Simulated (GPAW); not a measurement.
Two runs on PtSe2 (P-3m1).

Symmetry: P-3m1, No. 164, trigonal system. Conventional cell: a = 3.717 Å, b = 3.717 Å, c = 5.820 Å, α = 90.00°, β = 90.00°, γ = 120.00°. Pt has 6 Se at 2.52 Å nearest. Se has 3 Pt at 2.52 Å nearest. Farther neighbours and most contacts between anions are not listed.

```
Pt Se
1.0
     3.71731    0.00000    0.00000
    -1.85865    3.21928    0.00000
     0.00000    0.00000    5.82007
Pt Se
1 2
Direct
  0.00000 0.00000 0.00000
  0.66667 0.33333 0.77461
  0.33333 0.66667 0.22539
```

The cell and positions are those that the Materials Project relaxed with its own functionals (PBE, PBE+U or r2SCAN), kept fixed. Spin-orbit coupling is left out unless a run names it.

The first (GPAW, one-shot HSE06 on PBE, PAW, 6×6×4 mesh, static) moved the gap on the mesh from 0.72 eV to 1.13 eV.

Q: What gap does the second give (GPAW, G0W0 on PBE, PAW, 6×6×4 mesh, 207 bands, screening to 120 eV, Godby-Needs plasmon pole)?

1.44 eV, that is +0.31 eV from the first. The hybrid holds a fixed share of exchange, while G0W0 computes the screening of this system.

These stock PAW sets were not made for GW; the filled d or f shell of Se lies in the frozen core, which bears on start and correction.

In the G0W0 run levels were corrected at 3 k points alone, so a gap called «on the mesh» is the least over those, and an edge elsewhere would be missed.

Measured cost of this study's runs, whether or not they are used above (GPAW, PtSe2, 3 atoms, k-mesh 6×6×4, cutoff 450 eV), all on 4 MPI ranks of Intel Xeon Platinum 8375C at 2.90GHz (Ice Lake), shared host:

| run | level | bands | screening cutoff | frequencies | wall time |
| --- | --- | --- | --- | --- | --- |
| SCF | PBE | – | – | – | 6.4 s |
| states at fixed density | PBE | 457 | – | – | 22 s |
| G0W0 | PBE | 207 | 120 eV | plasmon pole | 6.3 min |
| hybrid levels | HSE06 on PBE | – | – | – | 5.8 s |

Each time is that of one step. Some steps read the files of earlier runs, which need not all be listed here.

[Paths, hosts, dates, memory and timing lines, banners, echoed tables and standing remarks are left out of the program output.]

[Logs are printed without paths, hosts, clocks, repeated set-up lines and the standing remarks that a program may print on its own settings, such as how far it seeks lower states.]

[Runs of the session that timed out or met a known fault of the program may be left out.]

[Hosts, paths, dates, database ids (printed as entryN), source tags and the programs' standing remarks are cut or masked in the printed files.]
